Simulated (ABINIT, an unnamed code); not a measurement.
# Converging GW for H6PbCNCl3 (Pm) in ABINIT

Aim: raise bands and screening cutoff together for H6PbCNCl3 (Pm) and follow gap and time.

Method: PBEsol and many-body steps on it, plane waves, in ABINIT 10.8.3.

## (1) Starting point

The structure is monoclinic, space group Pm (No. 6). Conventional cell: a = 5.753 Å, b = 5.765 Å, c = 5.855 Å, α = 90.00°, β = 90.03°, γ = 90.00°. H has 1 C at 1.09 Å nearest. Nearest to H lie 1 N at 1.04 Å. H has 1 N at 1.04 Å nearest. Pb has 6 Cl at 2.88 to 2.99 Å nearest. C has 3 H at 1.09 Å and 1 N at 1.49 Å nearest. Farther neighbours and most contacts between anions are not listed.

The cell and positions are those that the Materials Project relaxed with its own functionals (PBE, PBE+U or r2SCAN), kept fixed. Spin-orbit coupling is left out unless a step names it.

## (2) Empty states on the mesh, 2×2×2 mesh, 668 bands

This step: ABINIT 10.8.3; DFT, PBEsol, plane waves, norm-conserving pseudopotentials.

The sums over transitions need many empty states on a uniform mesh; this step solves for them.

The input, run.abi:

```
acell 3*1.0 Angstrom
rprim 
  5.752832000000 0.000000000000 0.000000000000
  0.000000000000 5.764671000000 0.000000000000
  -0.002604000000 0.000000000000 5.855201000000
ntypat 5
znucl 1 82 6 7 17
natom 12
typat 1 1 1 1 1 1 2 3 4 5 5 5
xred 
  0.879476000000 0.500000000000 0.790423000000
  0.813252000000 0.344072000000 0.047387000000
  0.813252000000 0.655928000000 0.047387000000
  0.229661000000 0.354316000000 0.978538000000
  0.229661000000 0.645684000000 0.978538000000
  0.170957000000 0.500000000000 0.216412000000
  0.473988000000 0.000000000000 0.483874000000
  0.894268000000 0.500000000000 0.976848000000
  0.144932000000 0.500000000000 0.040731000000
  0.427891000000 0.000000000000 0.975558000000
  0.429192000000 0.500000000000 0.520036000000
  0.971826000000 0.000000000000 0.439660000000
pp_dirpath "pseudos"
pseudos "H.upf, Pb.upf, C.upf, N.upf, Cl.upf"
ecut 37
ngkpt 2 2 2
nshiftk 1
shiftk 0 0 0
kptopt 1
chksymbreak 0
iscf -2
irdden 1
istwfk *1
nband 668
nbdbuf 60
tolwfr 1e-09
nstep 60
prtvol 0
indata_prefix "in"
outdata_prefix "out"
tmpdata_prefix "tmp"
```

Launch:

```bash
$ OMP_NUM_THREADS=1 mpirun -n 16 abinit run.abi > log
```

Numbers of over 12 decimals in the logs are rounded to 6 here.

The log of the run:

```text
.Version 10.8.3 of ABINIT. v10.8.2 released Aug 2026.

 Symmetries : space group Pm (#  6); Bravais mP (primitive monocl.)
[... echo of the input left out ...]
== DATASET  1 ==================================================================
-   mpi_nproc: 16, omp_nthreads: 1 (-1 if OMP is not activated)
-    --> not optimal distribution: autoparal keyword recommended in input file <--

--- !DatasetInfo
iteration_state: {dtset: 1, }
dimensions: {natom: 12, nkpt: 8, mband: 668, nsppol: 1, nspinor: 1, nspden: 1, mpw: 14134, }
cutoff_energies: {ecut:  37.0, pawecutdg:  -1.0, }
[...]
4.43803    4.44062    4.44105    4.44903    4.46165    4.46708    4.47156    4.47639
   4.47711    4.47887    4.48940    4.49028    4.49137    4.49794    4.50256    4.51573
   4.51947    4.52353    4.52918    4.53495
 prteigrs : prtvol=0 or 1, do not print more k-points.

== END DATASET(S) ==============================================================
================================================================================

 -outvars: echo values of variables after computation  --------
            nband         668
             nkpt           8
          spgroup           6
 [... the other variables as echoed above ...]

 Calculation completed.
```

The job ended after 28 min (16 MPI ranks of Intel Xeon Platinum 8259CL at 2.50GHz (Skylake/Cascade Lake), shared host; peak memory 2.9 GiB).

Numbers from this step:

```yaml
gap: 2.463 eV
k_of_the_valence_top: 0.5, 0.5, 0.5
k_of_the_conduction_bottom: 0.5, 0.5, 0.5
least_direct_gap: 2.463 eV
k_points_computed: 8
lowest_point_of_the_top_converged_band_above_the_valence_top: 114.1093 eV
```

On this mesh the gap is 2.463 eV.

The density comes from a self-consistent run that is not shown.

## (3) Screening, 2×2×2 mesh, 101 bands, screening to 76.2 eV

The RPA dielectric matrix is built and inverted for each q.

This step: RPA screening on PBEsol, plane waves, norm-conserving pseudopotentials.

run.abi: that of step 2 with these lines changed.

```diff
@@ -30,10 +30,11 @@
 chksymbreak 0
-iscf -2
-irdden 1
 istwfk *1
-nband 668
-nbdbuf 60
-tolwfr 1e-09
-nstep 60
-prtvol 0
+occopt 1
+irdwfk 1
+optdriver 3
+nband 101
+ecuteps 2.8
+inclvkb 2
+awtr 1
+symchi 1
 indata_prefix "in"
```

The log of the run:

```text
.Version 10.8.3 of ABINIT. v10.8.2 released Aug 2026.

 Symmetries : space group Pm (#  6); Bravais mP (primitive monocl.)
[... echo of the input left out ...]
== DATASET  1 ==================================================================
-   mpi_nproc: 16, omp_nthreads: 1 (-1 if OMP is not activated)

--- !DatasetInfo
iteration_state: {dtset: 1, }
dimensions: {natom: 12, nkpt: 8, mband: 101, nsppol: 1, nspinor: 1, nspden: 1, mpw: 14134, }
cutoff_energies: {ecut:  37.0, pawecutdg:  -1.0, }
electrons: {nelect:   5.80000000E+01, charge:   0.00000000E+00, occopt:   1.00000000E+00, tsmear:   1.00000000E-02, }

 SCREENING: Calculation of the susceptibility and dielectric matrices

 Based on a program developped by R.W. Godby, V. Olevano, G. Onida, and L. Reining.
 Incorporated in ABINIT by V. Olevano, G.-M. Rignanese, and M. Torrent.
.Using double precision arithmetic ; gwpc =  8

[... cell and pseudopotentials left out ...]
--------------------------------------------------------------------------------

 ==== K-mesh for the wavefunctions ====
 Number of points in the irreducible wedge :     8
[... list of points left out ...]
 Together with  2 symmetry operations and time-reversal symmetry
 yields     8 points in the full Brillouin Zone.

 ==== Q-mesh for the screening function ====
 Number of points in the irreducible wedge :     8
[... list of points left out ...]
 Together with  2 symmetry operations and time-reversal symmetry
 yields     8 points in the full Brillouin Zone.

 setmesh: FFT mesh size selected  =    40x   40x   40
          total number of points  =        64000

 vcoul_init : cutoff-mode = AUXILIARY_FUNCTION
 q-points for optical limit:   1
     1)      0.000010    0.000020    0.000030

- screening: taking advantage of time-reversal symmetry
- Maximum band index for partially occupied states nbvw = 29
- Remaining bands to be divided among processors   nbcw = 72
- Number of bands treated by each node ~4

 Number of electrons calculated from density =   58.0000; Expected =   58.0000
 average of density, n =  0.044262
 r_s =    1.7537
 omega_plasma =   20.2942 [eV]

 calculating chi0 at frequencies [eV] :
  1    0.000000E+00    0.000000E+00
  2    0.000000E+00    2.029422E+01

--------------------------------------------------------------------------------
  q-point number  1        q = ( 0.000000, 0.000000, 0.000000) [r.l.u.]
--------------------------------------------------------------------------------
[... chi0 elements left out ...]
 For q-point:  0.000010 0.000020 0.000030
  dielectric constant =   4.8860
  dielectric constant without local fields =   5.5670

  Average fulfillment of the sum rule on Im[epsilon] for q-point    1 :     45.57  [%]
[... wings left out ...]
  q-point number  2        q = ( 0.500000, 0.000000, 0.000000) [r.l.u.]
--------------------------------------------------------------------------------
[... chi0 elements left out ...]
  Average fulfillment of the sum rule on Im[epsilon] for q-point    2 :     53.51  [%]

 [... 6 further q-points ...]
```

Run time: 51 s. Hardware: 16 MPI ranks; peak memory 8.2 GiB; 14 min of CPU time.

Numbers from this step:

| Quantity | Value |
| --- | --- |
| ε∞ with local fields, on this mesh, along the program's q direction | 4.886 |
| the same without local fields | 5.567 |
| plasma frequency | 20.29 eV |
| plane waves in the screening matrix | 273 |

Local fields lower ε∞ by 12 %. On a Γ-centred mesh this coarse the value itself is usually too large, while a short band sum pulls it down.

## (4) 101 bands, 76.2 eV

The self-energy is evaluated for the states that the input lists, and the levels follow from it, in one-shot runs by the linearised quasiparticle equation.

This step: G0W0 on PBEsol, plane waves, norm-conserving pseudopotentials.

run.abi: that of step 3 with these lines changed.

```diff
@@ -33,8 +33,17 @@
 irdwfk 1
-optdriver 3
+optdriver 4
 nband 101
+gwcalctyp 0
+ecutsigx 37
+symsigma 1
+nkptgw 2
+kptgw 
+  0.5000000000 0.5000000000 0.5000000000
+  0.0000000000 0.0000000000 0.0000000000
+bdgw 
+  28 31
+  28 31
 ecuteps 2.8
-inclvkb 2
-awtr 1
-symchi 1
+irdscr 1
+ppmodel 1
 indata_prefix "in"
```

The log of the run:

```text
.Version 10.8.3 of ABINIT. v10.8.2 released Aug 2026.

 Symmetries : space group Pm (#  6); Bravais mP (primitive monocl.)
[... echo of the input left out ...]
== DATASET  1 ==================================================================
-   mpi_nproc: 16, omp_nthreads: 1 (-1 if OMP is not activated)

--- !DatasetInfo
iteration_state: {dtset: 1, }
dimensions: {natom: 12, nkpt: 8, mband: 101, nsppol: 1, nspinor: 1, nspden: 1, mpw: 14134, }
cutoff_energies: {ecut:  37.0, pawecutdg:  -1.0, }
electrons: {nelect:   5.80000000E+01, charge:   0.00000000E+00, occopt:   1.00000000E+00, tsmear:   1.00000000E-02, }

 SIGMA: Calculation of the GW corrections

 Based on a program developped by R.W. Godby, V. Olevano, G. Onida, and L. Reining.
 Incorporated in ABINIT by V. Olevano, G.-M. Rignanese, and M. Torrent.
.Using double precision arithmetic ; gwpc =  8

[... cell and pseudopotentials left out ...]
--------------------------------------------------------------------------------

 ==== K-mesh for the wavefunctions ====
 Number of points in the irreducible wedge :     8
[... list of points left out ...]
 Together with  2 symmetry operations and time-reversal symmetry
 yields     8 points in the full Brillouin Zone.

 ==== Q-mesh for screening function ====
 Number of points in the irreducible wedge :     8
[... list of points left out ...]
 Together with  2 symmetry operations and time-reversal symmetry
 yields     8 points in the full Brillouin Zone.

 vcoul_init : cutoff-mode = AUXILIARY_FUNCTION
 q-points for optical limit:   1
     1)      0.000010    0.000020    0.000030
 setmesh: FFT mesh size selected  =    60x   60x   64
          total number of points  =       230400

 Number of electrons calculated from density =   58.0000; Expected =   58.0000
 average of density, n =  0.044262
 r_s =    1.7537
 omega_plasma =   20.2942 [eV]

 === KS Band Gaps ===
  >>>> For spin  1
   Minimum direct gap =   2.4631 [eV], located at k-point      :   0.5000  0.5000  0.5000
   Fundamental gap    =   2.4631 [eV], Top of valence bands at :   0.5000  0.5000  0.5000
                                       Bottom of conduction at :   0.5000  0.5000  0.5000
 SIGMA fundamental parameters:
 PLASMON POLE MODEL  1
 number of plane-waves for SigmaX                14083
 number of plane-waves for SigmaC and W            273
 number of plane-waves for wavefunctions         14083
 number of bands                                   101
 number of independent spin polarizations            1
 number of spinorial components                      1
 number of k-points in IBZ                           8
 number of q-points in IBZ                           8
 number of symmetry operations                       2
 number of k-points in BZ                            8
 number of q-points in BZ                            8
 number of frequencies for dSigma/dE                 9
 frequency step for dSigma/dE [eV]                0.25
 number of omega for Sigma on real axis              0
 max omega for Sigma on real axis  [eV]           0.00
 zcut for avoiding poles [eV]                     0.10

 EPSILON^-1 parameters (SCR file):
 dimension of the eps^-1 matrix on file            273
 dimension of the eps^-1 matrix used               273
 number of plane-waves for wavefunctions         14083
 number of bands                                   101
 number of q-points in IBZ                           8
 number of frequencies                               2
 number of real frequencies                          1
 number of imag frequencies                          1

 matrix elements of self-energy operator (all in [eV])

 Perturbative Calculation

--- !SelfEnergy_ee
iteration_state: {dtset: 1, }
kpoint     : [   0.500,    0.500,    0.500, ]
spin       : 1
KS_gap     :    2.463
QP_gap     :    4.057
Delta_QP_KS:    1.594
data: !SigmaeeData |
     Band     E0 <VxcDFT>   SigX SigC(E0)      Z dSigC/dE  Sig(E)    E-E0       E
       28  -0.548 -13.932 -18.306   3.301   0.777  -0.286 -14.766  -0.834  -1.382
       29   0.627 -15.051 -17.601   2.224   0.799  -0.252 -15.311  -0.260   0.368
       30   3.091 -10.596  -6.392  -2.590   0.826  -0.210  -9.262   1.334   4.424
       31   3.113 -10.532  -6.307  -2.603   0.827  -0.209  -9.189   1.342   4.456

--- !SelfEnergy_ee
iteration_state: {dtset: 1, }
kpoint     : [   0.000,    0.000,    0.000, ]
spin       : 1
KS_gap     :    5.799
QP_gap     :    7.582
Delta_QP_KS:    1.783
data: !SigmaeeData |
     Band     E0 <VxcDFT>   SigX SigC(E0)      Z dSigC/dE  Sig(E)    E-E0       E
       28  -0.725 -13.651 -18.066   3.314   0.776  -0.289 -14.505  -0.854  -1.578
       29  -0.698 -13.665 -18.067   3.321   0.776  -0.289 -14.503  -0.839  -1.537
       30   5.101  -7.648  -3.631  -2.902   0.846  -0.182  -6.704   0.944   6.045
       31   6.045 -11.497  -6.923  -2.815   0.810  -0.234 -10.071   1.426   7.471

== END DATASET(S) ==============================================================
================================================================================

 -outvars: echo values of variables after computation  --------
           etotal      0.0000000000E+00
            nband         101
             nkpt           8
          spgroup           6
 [... the other variables as echoed above ...]

 Calculation completed.
```

It took 9.7 s on 16 MPI ranks; peak memory 3.8 GiB.

This step gave:

* G0W0 gap on the points computed: 4.056 eV
* starting gap on the mesh: 2.463 eV
* k of the valence top: 0.5, 0.5, 0.5
* k of the conduction bottom: 0.5, 0.5, 0.5
* Z at the valence top: 0.799
* Z at the conduction bottom: 0.826
* least direct G0W0 gap on the computed points: 4.056 eV

The gap on the mesh goes from 2.46 eV to 4.06 eV, a correction of +1.59 eV.

## (5) Screening, 2×2×2 mesh, 265 bands, screening to 141.5 eV

This step: RPA screening on PBEsol, plane waves, norm-conserving pseudopotentials.

run.abi: that of step 4 with these lines changed.

```diff
@@ -33,17 +33,8 @@
 irdwfk 1
-optdriver 4
-nband 101
-gwcalctyp 0
-ecutsigx 37
-symsigma 1
-nkptgw 2
-kptgw 
-  0.5000000000 0.5000000000 0.5000000000
-  0.0000000000 0.0000000000 0.0000000000
-bdgw 
-  28 31
-  28 31
-ecuteps 2.8
-irdscr 1
-ppmodel 1
+optdriver 3
+nband 265
+ecuteps 5.2
+inclvkb 2
+awtr 1
+symchi 1
 indata_prefix "in"
```

The log of the run:

```text
.Version 10.8.3 of ABINIT. v10.8.2 released Aug 2026.

 Symmetries : space group Pm (#  6); Bravais mP (primitive monocl.)
[... echo of the input left out ...]
== DATASET  1 ==================================================================
-   mpi_nproc: 16, omp_nthreads: 1 (-1 if OMP is not activated)

--- !DatasetInfo
iteration_state: {dtset: 1, }
dimensions: {natom: 12, nkpt: 8, mband: 265, nsppol: 1, nspinor: 1, nspden: 1, mpw: 14134, }
cutoff_energies: {ecut:  37.0, pawecutdg:  -1.0, }
electrons: {nelect:   5.80000000E+01, charge:   0.00000000E+00, occopt:   1.00000000E+00, tsmear:   1.00000000E-02, }

 SCREENING: Calculation of the susceptibility and dielectric matrices

 Based on a program developped by R.W. Godby, V. Olevano, G. Onida, and L. Reining.
 Incorporated in ABINIT by V. Olevano, G.-M. Rignanese, and M. Torrent.
.Using double precision arithmetic ; gwpc =  8

[... cell and pseudopotentials left out ...]
--------------------------------------------------------------------------------

 ==== K-mesh for the wavefunctions ====
 Number of points in the irreducible wedge :     8
[... list of points left out ...]
 Together with  2 symmetry operations and time-reversal symmetry
 yields     8 points in the full Brillouin Zone.

 ==== Q-mesh for the screening function ====
 Number of points in the irreducible wedge :     8
[... list of points left out ...]
 Together with  2 symmetry operations and time-reversal symmetry
 yields     8 points in the full Brillouin Zone.

 setmesh: FFT mesh size selected  =    45x   45x   45
          total number of points  =        91125

 vcoul_init : cutoff-mode = AUXILIARY_FUNCTION
 q-points for optical limit:   1
     1)      0.000010    0.000020    0.000030

- screening: taking advantage of time-reversal symmetry
- Maximum band index for partially occupied states nbvw = 29
- Remaining bands to be divided among processors   nbcw = 236
- Number of bands treated by each node ~14

 Number of electrons calculated from density =   58.0000; Expected =   58.0000
 average of density, n =  0.044262
 r_s =    1.7537
 omega_plasma =   20.2942 [eV]

 calculating chi0 at frequencies [eV] :
  1    0.000000E+00    0.000000E+00
  2    0.000000E+00    2.029422E+01

--------------------------------------------------------------------------------
  q-point number  1        q = ( 0.000000, 0.000000, 0.000000) [r.l.u.]
--------------------------------------------------------------------------------
[... chi0 elements left out ...]
 For q-point:  0.000010 0.000020 0.000030
  dielectric constant =   4.8758
  dielectric constant without local fields =   5.5952

  Average fulfillment of the sum rule on Im[epsilon] for q-point    1 :     71.96  [%]
[... wings left out ...]
  q-point number  2        q = ( 0.500000, 0.000000, 0.000000) [r.l.u.]
--------------------------------------------------------------------------------
[... chi0 elements left out ...]
  Average fulfillment of the sum rule on Im[epsilon] for q-point    2 :     76.67  [%]

 [... 6 further q-points ...]
```

It took 4 min on 16 MPI ranks; peak memory 13 GiB; 63 min of CPU time.

Numbers from this step:

```yaml
eps_infinity_with_local_fields_on_this_mesh_along_the_program_s_q_direction: 4.876
the_same_without_local_fields: 5.595
plasma_frequency: 20.29 eV
plane_waves_in_the_screening_matrix: 739
```

(Part 1 of 2 ends here.)

[Paths, hosts, dates, memory and timing lines, banners, echoed tables and standing remarks are left out of the program output.]

[Logs are printed without paths, hosts, clocks, repeated set-up lines and the standing remarks that a program may print on its own settings, such as how far it seeks lower states.]

[Runs of the session that timed out or met a known fault of the program may be left out.]

[Hosts, paths, dates, database ids (printed as entryN), source tags and the programs' standing remarks are cut or masked in the printed files.]

[G0W0 gaps are taken among the corrected bands and points alone; a level outside them can change the order at an edge.]

[Where the unnamed code stands beside ABINIT at settings called matched, ABINIT's density can come from a denser mesh and the files from another edition; pairs whose starting gaps differed by over 0.03 eV were left out, so agreement reads better than it is.]
